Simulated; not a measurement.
# In_Ga (0) in a 54-atom cell of GaN (F-43m)

Aim: the structure, spin and electronic states of In_Ga in GaN (F-43m) with charge 0. The model is a cell of 54 host atoms with 1 Ga taken out and 1 In put in.

Calculated with an electronic-structure code; plane-wave PAW DFT, r2SCAN; relaxation and single points of a defect supercell.

## 1. The starting structure

The cell holds 54 atoms: 26 Ga, 27 N and 1 In. Its edges and angles: a = 9.542 Å, b = 9.542 Å, c = 9.542 Å, α = 60.0°, β = 60.0°, γ = 60.0°. It derives from GaN (space group F-43m). Nearest the centre at fractional (0.333, 0.667, 0.667): In35 at 0.00 Å, N30 at 1.95 Å, N18 at 1.95 Å, N34 at 1.95 Å, N36 at 1.95 Å, Ga33 at 3.18 Å, Ga17 at 3.18 Å, Ga29 at 3.18 Å.

Coordinates:

```xyz
54
Lattice="0.0000 6.7473 6.7473 6.7473 0.0000 6.7473 6.7473 6.7473 0.0000" Properties=species:S:1:pos:R:3 pbc="T T T"
Ga    0.0000    0.0000    0.0000
N     1.1245    1.1245    1.1245
Ga    2.2491    2.2491    0.0000
N     3.3736    3.3736    1.1245
Ga    4.4982    4.4982    0.0000
N     5.6227    5.6227    1.1245
Ga    2.2491    0.0000    2.2491
N     3.3736    1.1245    3.3736
Ga    4.4982    2.2491    2.2491
N     5.6227    3.3736    3.3736
Ga    6.7473    4.4982    2.2491
N     7.8718    5.6227    3.3736
Ga    4.4982    0.0000    4.4982
N     5.6227    1.1245    5.6227
Ga    6.7473    2.2491    4.4982
N     7.8718    3.3736    5.6227
Ga    8.9964    4.4982    4.4982
N    10.1209    5.6227    5.6227
Ga    0.0000    2.2491    2.2491
N     1.1245    3.3736    3.3736
Ga    2.2491    4.4982    2.2491
N     3.3736    5.6227    3.3736
Ga    4.4982    6.7473    2.2491
N     5.6227    7.8718    3.3736
Ga    2.2491    2.2491    4.4982
N     3.3736    3.3736    5.6227
Ga    4.4982    4.4982    4.4982
N     5.6227    5.6227    5.6227
Ga    6.7473    6.7473    4.4982
N     7.8718    7.8718    5.6227
Ga    4.4982    2.2491    6.7473
N     5.6227    3.3736    7.8718
Ga    6.7473    4.4982    6.7473
N     7.8718    5.6227    7.8718
In    8.9964    6.7473    6.7473
N    10.1209    7.8718    7.8718
Ga    0.0000    4.4982    4.4982
N     1.1245    5.6227    5.6227
Ga    2.2491    6.7473    4.4982
N     3.3736    7.8718    5.6227
Ga    4.4982    8.9964    4.4982
N     5.6227   10.1209    5.6227
Ga    2.2491    4.4982    6.7473
N     3.3736    5.6227    7.8718
Ga    4.4982    6.7473    6.7473
N     5.6227    7.8718    7.8718
Ga    6.7473    8.9964    6.7473
N     7.8718   10.1209    7.8718
Ga    4.4982    4.4982    8.9964
N     5.6227    5.6227   10.1209
Ga    6.7473    6.7473    8.9964
N     7.8718    7.8718   10.1209
Ga    8.9964    8.9964    8.9964
N    10.1209   10.1209   10.1209
```

The host's dielectric constants go in as inputs: 6.00 for the electrons alone, 10.56 with the ions, computed on the host (DFPT, PBEsol, on the r2SCAN cell), and a cell off the functional's own equilibrium shifts the ionic part.

The cell's shortest repeat is 9.5 Å.

## 2. Relaxing the atoms, r2SCAN

Each atom starts 0.05 Å or so off its site in a random direction: a symmetric start keeps its symmetry, and would miss off-centre moves and Jahn–Teller distortions. Forces are taken on a 2×2×2 shifted mesh.

Contents of q0.relax/input.yaml:

```yaml
crystal:
  lattice:
    - [0.0, 6.74729083, 6.74729083]
    - [6.74729083, 0.0, 6.74729083]
    - [6.74729083, 6.74729083, 0.0]
  atoms:
    - { symbol: Ga, position: [0.0, 0.0, 0.0] }
    - { symbol: "N", position: [0.08333333, 0.08333333, 0.08333333] }
    - { symbol: Ga, position: [0.0, 0.0, 0.33333333] }
    - { symbol: "N", position: [0.08333333, 0.08333333, 0.41666667] }
    - { symbol: Ga, position: [0.0, 0.0, 0.66666667] }
    - { symbol: "N", position: [0.08333333, 0.08333333, 0.75] }
    - { symbol: Ga, position: [0.0, 0.33333333, 0.0] }
    - { symbol: "N", position: [0.08333333, 0.41666667, 0.08333333] }
    - { symbol: Ga, position: [0.0, 0.33333333, 0.33333333] }
    - { symbol: "N", position: [0.08333333, 0.41666667, 0.41666667] }
    - { symbol: Ga, position: [0.0, 0.33333333, 0.66666667] }
    - { symbol: "N", position: [0.08333333, 0.41666667, 0.75] }
    - { symbol: Ga, position: [0.0, 0.66666667, 0.0] }
    - { symbol: "N", position: [0.08333333, 0.75, 0.08333333] }
    - { symbol: Ga, position: [0.0, 0.66666667, 0.33333333] }
    - { symbol: "N", position: [0.08333333, 0.75, 0.41666667] }
    - { symbol: Ga, position: [0.0, 0.66666667, 0.66666667] }
    - { symbol: "N", position: [0.08333333, 0.75, 0.75] }
    - { symbol: Ga, position: [0.33333333, 0.0, 0.0] }
    - { symbol: "N", position: [0.41666667, 0.08333333, 0.08333333] }
    - { symbol: Ga, position: [0.33333333, 0.0, 0.33333333] }
    - { symbol: "N", position: [0.41666667, 0.08333333, 0.41666667] }
    - { symbol: Ga, position: [0.33333333, 0.0, 0.66666667] }
    - { symbol: "N", position: [0.41666667, 0.08333333, 0.75] }
    - { symbol: Ga, position: [0.33333333, 0.33333333, 0.0] }
    - { symbol: "N", position: [0.41666667, 0.41666667, 0.08333333] }
    - { symbol: Ga, position: [0.33333333, 0.33333333, 0.33333333] }
    - { symbol: "N", position: [0.41666667, 0.41666667, 0.41666667] }
    - { symbol: Ga, position: [0.33333333, 0.33333333, 0.66666667] }
    - { symbol: "N", position: [0.41666667, 0.41666667, 0.75] }
    - { symbol: Ga, position: [0.33333333, 0.66666667, 0.0] }
    - { symbol: "N", position: [0.41666667, 0.75, 0.08333333] }
    - { symbol: Ga, position: [0.33333333, 0.66666667, 0.33333333] }
    - { symbol: "N", position: [0.41666667, 0.75, 0.41666667] }
    - { symbol: In, position: [0.33333333, 0.66666667, 0.66666667] }
    - { symbol: "N", position: [0.41666667, 0.75, 0.75] }
    - { symbol: Ga, position: [0.66666667, 0.0, 0.0] }
    - { symbol: "N", position: [0.75, 0.08333333, 0.08333333] }
    - { symbol: Ga, position: [0.66666667, 0.0, 0.33333333] }
    - { symbol: "N", position: [0.75, 0.08333333, 0.41666667] }
    - { symbol: Ga, position: [0.66666667, 0.0, 0.66666667] }
    - { symbol: "N", position: [0.75, 0.08333333, 0.75] }
    - { symbol: Ga, position: [0.66666667, 0.33333333, 0.0] }
    - { symbol: "N", position: [0.75, 0.41666667, 0.08333333] }
    - { symbol: Ga, position: [0.66666667, 0.33333333, 0.33333333] }
    - { symbol: "N", position: [0.75, 0.41666667, 0.41666667] }
    - { symbol: Ga, position: [0.66666667, 0.33333333, 0.66666667] }
    - { symbol: "N", position: [0.75, 0.41666667, 0.75] }
    - { symbol: Ga, position: [0.66666667, 0.66666667, 0.0] }
    - { symbol: "N", position: [0.75, 0.75, 0.08333333] }
    - { symbol: Ga, position: [0.66666667, 0.66666667, 0.33333333] }
    - { symbol: "N", position: [0.75, 0.75, 0.41666667] }
    - { symbol: Ga, position: [0.66666667, 0.66666667, 0.66666667] }
    - { symbol: "N", position: [0.75, 0.75, 0.75] }
  host:
    repeats: [3, 3, 3]
    atoms:
      - { symbol: Ga, position: [0.0, 0.0, 0.0] }
      - { symbol: "N", position: [0.25, 0.25, 0.25] }
basis:
  ecutwfc: 500
  xc_grid: 2
hamiltonian:
  xc: r2scan
  pseudopotentials: { kind: paw, paw: { folder: soft_1 } }
kpoints:
  mp_grid: { grid: [2, 2, 2], shift: [0.5, 0.5, 0.5] }
scf:
  occupations: { method: fixed }
  max_iter: 100
output:
  forces: true
  charged_corrections:
    epsilon: 6.0
    static_epsilon: 10.56
    defect_position: [0.333333, 0.666667, 0.666667]
relax:
  f_tol: 0.02
  max_steps: 80
  random_displacement: { amplitude: 0.05, seed: 854 }
checkpoint:
  write: "../q0.relax.run"
  compress: false
  write_wavefunctions: true
  write_every: 100000
```

On the command line:

```bash
> dft run input.yaml --threads 4 --pin off --max-ram 7536MiB --backend cpu --events-out ev --progress --plain --runs-dir out
```

Numbers of over 12 decimals in the logs are rounded to 6 here.

The log of the run:

```text
[... repeated set-up lines and file paths are left out, and long positions are rounded to six places ...]
Engine: dft, aarch64-unknown-linux-gnu
Pseudopotentials: kind: paw
Pseudopotential: Ga, paw, valence charge 13, recommended cutoff 500 eV (meta_gga), soft_1/Ga.paw
Pseudopotential: N, paw, valence charge 5, recommended cutoff 500 eV (meta_gga), soft_1/N.paw
Pseudopotential: In, paw, valence charge 13, recommended cutoff 500 eV (meta_gga), soft_1/In.paw
Functional definition: r2SCAN
  parameter k0 = 0.174
  parameter k1 = 0.065
  parameter a1 = 4.9479
  exchange = r2scan_x(k0 = k0, k1 = k1, a1 = a1)
  correlation = r2scan_c
Crystal: 54 atoms, lattice volume = 614.353 Å³
Basis set: ecut = 500 eV, 15593 PW (Γ), exchange–correlation on 144×144×144 points (8 copies of the dense FFT grid, shifted against one another)
Bands: 297, of which v1, the nominal top of the filled ones, is band 243 counted from 1 (242 counted from 0)
Symmetry: 1 space group operations
k-points: 4 of 8 (time reversal used)
Non-local potential: Ga, projectors of the file, l = 0: 2, l = 1: 2, l = 2: 3, l = 3: 1
Non-local potential: N, projectors of the file, l = 0: 2, l = 1: 2, l = 2: 1
Non-local potential: In, projectors of the file, l = 0: 2, l = 1: 2, l = 2: 2, l = 3: 1
PAW form: soft (Blöchl's): semilocal exchange-correlation on the pseudo side does not see the compensation charge
PAW frozen core: Ga, regenerated for the run's functional (the file was generated under x = pbe(κ = 0.804, μ = 0.219515), c = pbe(β = 0.066725))
PAW frozen core: N, regenerated for the run's functional (the file was generated under x = pbe(κ = 0.804, μ = 0.219515), c = pbe(β = 0.066725))
PAW frozen core: In, regenerated for the run's functional (the file was generated under x = pbe(κ = 0.804, μ = 0.219515), c = pbe(β = 0.066725))
PAW one-centre angular grid: Ga, 590 points (default); XC on 160 Gauss nodes
PAW one-centre angular grid: N, 302 points (default); XC on 160 Gauss nodes
PAW one-centre angular grid: In, 590 points (default); XC on 160 Gauss nodes
Initial density: superposition of atomic densities (chi_scale 0.1, normalization cell, long waves kept (reshape's long-wave potential 0.04 eV rms))
Initial wavefunctions: pseudopotential atomic-orbital guess
Functional: x = r2scan, c = r2scan; τ floored in thin density (d = 2e-4 eV/Å³)
SCF iter   1: F=—  HF=-114592.640404 eV  |F-HF|=—  |Δ(HF+E_count)|=         —  Δρ=1.16e-1  dr2=6.85e1  dr2_τ=8.07e0  ethr=3.10e-3  ⟨swp⟩=4.2  Hψ=3226  notcnv=0  defer=204
preconditioner: auto → Resta (q_TF=auto, 2.624 Å⁻¹)  ε∞=4.4  [insulator: Δε(μ)=3.254 eV  Ē_g=17.828 eV  n_scr=168 (ndim 8)  ℏωp=33.0 eV  f_vac=0.000  ε∞_Penn≈4.4]
SCF iter   2: F=—  HF=-114578.264198 eV  |F-HF|=—  |Δ(HF+E_count)|=    1.44e1  Δρ=5.13e-2  dr2=9.16e0  dr2_τ=1.03e0  ethr=3.10e-3  ⟨swp⟩=3.0  Hψ=2300  notcnv=0  defer=205
SCF iter   3: F=—  HF=-114579.359417 eV  |F-HF|=—  |Δ(HF+E_count)|=    1.10e0  Δρ=1.80e-2  dr2=1.49e0  dr2_τ=1.01e-1  ethr=1.88e-3  ⟨swp⟩=2.0  Hψ=1007  notcnv=0  defer=202
SCF iter   4: F=—  HF=-114579.305072 eV  |F-HF|=—  |Δ(HF+E_count)|=   5.43e-2  Δρ=3.42e-3  dr2=4.96e-2  dr2_τ=3.21e-3  ethr=3.07e-4  ⟨swp⟩=2.0  Hψ=1310  notcnv=0  defer=206
SCF iter   5: F=—  HF=-114579.344661 eV  |F-HF|=—  |Δ(HF+E_count)|=   3.96e-2  Δρ=2.18e-3  dr2=1.83e-2  dr2_τ=8.78e-4  ethr=1.02e-5  ⟨swp⟩=2.0  Hψ=1969  notcnv=0  defer=208
SCF iter   6: F=—  HF=-114579.330749 eV  |F-HF|=—  |Δ(HF+E_count)|=   1.39e-2  Δρ=3.51e-4  dr2=8.80e-4  dr2_τ=3.91e-5  ethr=3.76e-6  ⟨swp⟩=2.0  Hψ=1970  notcnv=0  defer=208
SCF iter   7: F=—  HF=-114579.330827 eV  |F-HF|=—  |Δ(HF+E_count)|=   7.77e-5  Δρ=1.09e-4  dr2=5.99e-5  dr2_τ=7.14e-6  ethr=1.81e-7  ⟨swp⟩=2.0  Hψ=2151  notcnv=0  defer=202
SCF iter   8: F=—  HF=-114579.330862 eV  |F-HF|=—  |Δ(HF+E_count)|=   3.51e-5  Δρ=5.12e-5  dr2=1.51e-5  dr2_τ=1.87e-6  ethr=2.06e-9  ⟨swp⟩=4.0  Hψ=4008  notcnv=0
SCF iter   9: F=-114579.330862 eV  HF=-114579.330863 eV  |F-HF|=5.90e-7  |Δ(HF+E_count)|=   9.18e-7  Δρ=1.62e-5  dr2=1.43e-6  dr2_τ=1.60e-7  ethr=2.06e-9  ⟨swp⟩=3.8  Hψ=3186  notcnv=0
SCF 1 converged in 9 iterations: F = -114579.330862 eV  dr2 = 1.43e-6
  greatest PAW one-centre occupation: 0.994 electrons in one spin orbital (limit 2), on the Ga atom at site 20 (counted from 0), in its partial waves of l = 2
relax step   1: F+E_penalty+E_count = -114579.33086220 eV  Δ(F+E_penalty+E_count) = +0.000e0 eV  max|allowed force component| = 4.560e0 eV/Å  Δτ_max = 0.0000 Å  (9 SCF iters, dr2 threshold 1.00e-5 eV, accepted)
[... the SCF cycles and remarks between the steps are left out from here to the last step ...]
relax step   2: F+E_penalty+E_count = -114581.72630498 eV  Δ(F+E_penalty+E_count) = -2.395e0 eV  max|allowed force component| = 1.040e0 eV/Å  Δτ_max = 0.1553 Å  (6 SCF iters, dr2 threshold 1.00e-4 eV, accepted)
relax step   3: F+E_penalty+E_count = -114582.10079382 eV  Δ(F+E_penalty+E_count) = -3.745e-1 eV  max|allowed force component| = 1.506e-1 eV/Å  Δτ_max = 0.0518 Å  (6 SCF iters, dr2 threshold 6.76e-5 eV, accepted)
relax step   4: F+E_penalty+E_count = -114582.10611131 eV  Δ(F+E_penalty+E_count) = -5.317e-3 eV  max|allowed force component| = 2.680e-3 eV/Å  Δτ_max = 0.0083 Å  (6 SCF iters, dr2 threshold 1.42e-6 eV, accepted)
iter 1 solved again at ethr=1.10e-10 eV; its pass at ethr=3.10e-3 eV (dr2=5.36e-7 eV) is discarded
SCF iter   1: F=—  HF=-114582.106112 eV  |F-HF|=—  |Δ(HF+E_count)|=         —  Δρ=9.53e-6  dr2=5.37e-7  dr2_τ=2.89e-8  ethr=1.10e-10  ⟨swp⟩=1.0  Hψ=3004  notcnv=0  defer=199
SCF iter   2: F=—  HF=-114582.106112 eV  |F-HF|=—  |Δ(HF+E_count)|=   2.37e-7  Δρ=4.37e-6  dr2=1.40e-7  dr2_τ=6.35e-9  ethr=1.10e-10  ⟨swp⟩=2.0  Hψ=1955  notcnv=0  defer=199
SCF iter   3: F=-114582.106112 eV  HF=-114582.106112 eV  |F-HF|=2.17e-9  |Δ(HF+E_count)|=   3.04e-9  Δρ=2.84e-6  dr2=6.39e-8  dr2_τ=8.30e-10  ethr=2.06e-11  ⟨swp⟩=3.0  Hψ=3148  notcnv=0
SCF 5 converged in 3 iterations: F = -114582.106112 eV  dr2 = 6.39e-8
relax step   5: F+E_penalty+E_count = -114582.10611180 eV  Δ(F+E_penalty+E_count) = -4.911e-7 eV  max|allowed force component| = 2.666e-3 eV/Å  Δτ_max = 0.0000 Å  (3 SCF iters, accepted)
NSCF: frozen V_eff on 4 k-points
the band table was solved once a step of the walk had ended and its energy, with any forces and stress, was formed, with the checks that follow a solve (4718 applications of the Hamiltonian). They found nothing against the state; [...]
iter 1 solved again at ethr=1.31e-11 eV; its pass at ethr=3.10e-3 eV (dr2=6.38e-8 eV) is discarded
SCF iter   1: F=—  HF=-114582.106112 eV  |F-HF|=—  |Δ(HF+E_count)|=         —  Δρ=2.84e-6  dr2=6.38e-8  dr2_τ=8.31e-10  ethr=1.31e-11  ⟨swp⟩=1.0  Hψ=3304  notcnv=0
SCF iter   2: F=-114582.106112 eV  HF=-114582.106112 eV  |F-HF|=3.06e-10  |Δ(HF+E_count)|=   4.77e-9  Δρ=1.90e-6  dr2=2.97e-8  dr2_τ=3.77e-10  ethr=1.31e-11  ⟨swp⟩=2.0  Hψ=2176  notcnv=0
SCF 6 converged in 2 iterations: F = -114582.106112 eV  dr2 = 2.97e-8
NSCF: frozen V_eff on 4 k-points
the band table was solved once a step of the walk had ended and its energy, with any forces and stress, was formed, with the checks that follow a solve (3573 applications of the Hamiltonian). They found nothing against the state; [...]
SCF converged after 2 iterations
Free energy (F): -114582.106112 eV
Harris-Foulkes:  -114582.106112 eV  (|F-HF|=3.06e-10)
Internal energy: -114582.106112 eV  (E = F + TS)
E sigma→0 (E₀):  -114582.106112 eV
Fermi energy:    9.587263 eV
--- Per-component energies (eV) ---
  E_band       = -318.876129
  E_kinetic    = 6613.867438
  E_local      = -37741.398371  (includes V_loc(G=0)·N_el)
  E_nonlocal   = -1014.220738
  E_hartree    = 23752.665074
  E_xc         = -3206.225987
  E_vxc        = -3823.259795  (∫ρ·V_xc dr)
  E_paw        = -60046.348297  (= ΣΔE_a)
  E_vpaw       = -12069.062518  (= ΣTr[D̂ρ^β])
  E_aug_tail   = 0.000372  (compensation charges beyond the density's cutoff)
  E_vtau       = 209.867481  (kinetic-family band-sum trace: ∫τ·v_τ [+ j·A + Jᵃ·Aᵃ] dr)
  E_ewald      = -42923.633204
  E_core_change = -16.812399  (= ΣΔE_core)
  E_smearing   = -0.000000  (= −TS)
  E_closure    = 0.000000  (closes the sum)
  Σ components = -114582.106112   (vs F -114582.106112, Δ=0.00e0)
--- Forces (eV/Å), atoms counted from 1 ---
  atom   1  Ga     0.00042935     0.00011863    -0.00020715
  atom   2  N     -0.00017626     0.00066702     0.00007667
  [... 14 atoms left out ...]
  atom  17  Ga    -0.00091051    -0.00010004     0.00038859
  atom  18  N     -0.00127501    -0.00099725    -0.00025095
  [... 6 atoms left out ...]
  atom  25  Ga     0.00034640     0.00092621    -0.00041630
  [... 3 atoms left out ...]
  atom  29  Ga    -0.00047827     0.00018976    -0.00125357
  atom  30  N      0.00174136    -0.00263508     0.00122709
  [... 2 atoms left out ...]
  atom  33  Ga    -0.00129220    -0.00004634    -0.00013861
  atom  34  N      0.00168510     0.00079545    -0.00251001
  atom  35  In    -0.00211887     0.00125057     0.00108542
  atom  36  N      0.00168718     0.00082446     0.00122678
  [... 10 atoms left out ...]
  atom  47  Ga    -0.00087989     0.00015175     0.00014133
  [... 7 atoms left out ...]
  max |Σ_I F_I| component: 5.21e-3 eV/Å
--- Band table (eV) ---
  k-point 0: bands = ["-7.1066", "-6.6373", "-6.4584", "-6.4584", [... 289 left out ...] "18.8838", "19.1395", "19.2810", "20.2668"]
  k-point 1: bands = ["-6.9201", "-6.7614", "-6.6098", "-6.5259", [... 289 left out ...] "18.6545", "18.8819", "19.3529", "19.5725"]
  [... further k-points left out ...]
--- Relaxed structure (5 steps of the walk, 5 accepted, 0 SCFs on fresh bases) ---
  F+E_penalty+E_count = -114582.10611180 eV   max|allowed force component| = 2.666e-3 eV/Å
  atoms:
    - { symbol: Ga, position: [0.000401, 0.000362, -0.000660] }
    - { symbol: N, position: [0.083823, 0.083681, 0.082676] }
    [... 14 atoms left out ...]
    - { symbol: Ga, position: [-0.002766, 0.667291, 0.666291] }
    - { symbol: N, position: [0.064827, 0.756682, 0.755667] }
    [... 6 atoms left out ...]
    - { symbol: Ga, position: [0.333934, 0.330610, 0.002004] }
    [... 3 atoms left out ...]
    - { symbol: Ga, position: [0.333936, 0.330619, 0.666260] }
    - { symbol: N, position: [0.423322, 0.398196, 0.755648] }
    [... 2 atoms left out ...]
    - { symbol: Ga, position: [0.333917, 0.667288, 0.329608] }
    - { symbol: N, position: [0.423317, 0.756665, 0.397183] }
    - { symbol: In, position: [0.333684, 0.667085, 0.666069] }
    - { symbol: N, position: [0.423351, 0.756691, 0.755673] }
    [... 10 atoms left out ...]
    - { symbol: Ga, position: [0.669676, 0.330612, 0.666273] }
    [... 7 atoms left out ...]
```

The job ended after 5 min (4 threads of Arm Neoverse V1, shared host; peak memory 5.2 GiB; 20 min of CPU time).

The steps of the relaxation:

| step | energy less that of the first step (eV) | largest force component (eV/Å) |
| --- | --- | --- |
| 1 | 0.0000 | 4.5605 |
| 2 | -2.3954 | 1.0401 |
| 3 | -2.7699 | 0.1506 |
| 4 | -2.7752 | 0.0027 |
| 5 | -2.7752 | 0.0027 |

The atoms that moved most (Å, from the sites as typed, ahead of the random displacement, the mean shift of all atoms taken out):

| atom | dx | dy | dz | length |
| --- | --- | --- | --- | --- |
| N36 | 0.085 | 0.085 | 0.085 | 0.147 |
| N18 | 0.085 | -0.085 | -0.085 | 0.147 |
| N30 | -0.085 | 0.085 | -0.085 | 0.147 |
| N34 | -0.085 | -0.085 | 0.085 | 0.147 |
| Ga5 | 0.020 | -0.020 | -0.003 | 0.028 |
| Ga13 | 0.020 | -0.003 | -0.019 | 0.028 |
| Ga23 | 0.019 | 0.003 | 0.020 | 0.028 |
| Ga31 | 0.019 | 0.020 | 0.003 | 0.028 |

The largest force component ends at 0.0027 eV/Å, within the tolerance of 0.02 eV/Å. The energy fell by 2.78 eV, counted from the randomly displaced start.

Neighbours of In35 at the end:

| atom | distance (Å) |
| --- | --- |
| N18 | 2.095 |
| N36 | 2.095 |
| N34 | 2.095 |
| N30 | 2.095 |
| Ga31 | 3.208 |
| Ga23 | 3.208 |
| Ga13 | 3.208 |
| Ga25 | 3.208 |
| Ga21 | 3.208 |
| Ga5 | 3.208 |
| Ga53 | 3.208 |
| Ga51 | 3.208 |
| Ga47 | 3.208 |
| Ga17 | 3.208 |
| Ga33 | 3.208 |
| Ga29 | 3.208 |

(Part 1 of 2 ends here.)

[Logs are printed without paths, hosts, clocks, repeated set-up lines and the standing remarks that a program may print on its own settings, such as how far it seeks lower states.]

[Hosts, paths, dates, database ids (printed as entryN), source tags and the programs' standing remarks are cut or masked in the printed files.]

[A defect's name tells the site on which it was built; relaxed atoms can leave that site.]

[For some hosts the program warned that the k-mesh of the response run may be too coarse for force constants and the static dielectric constant; such warnings are not shown here.]
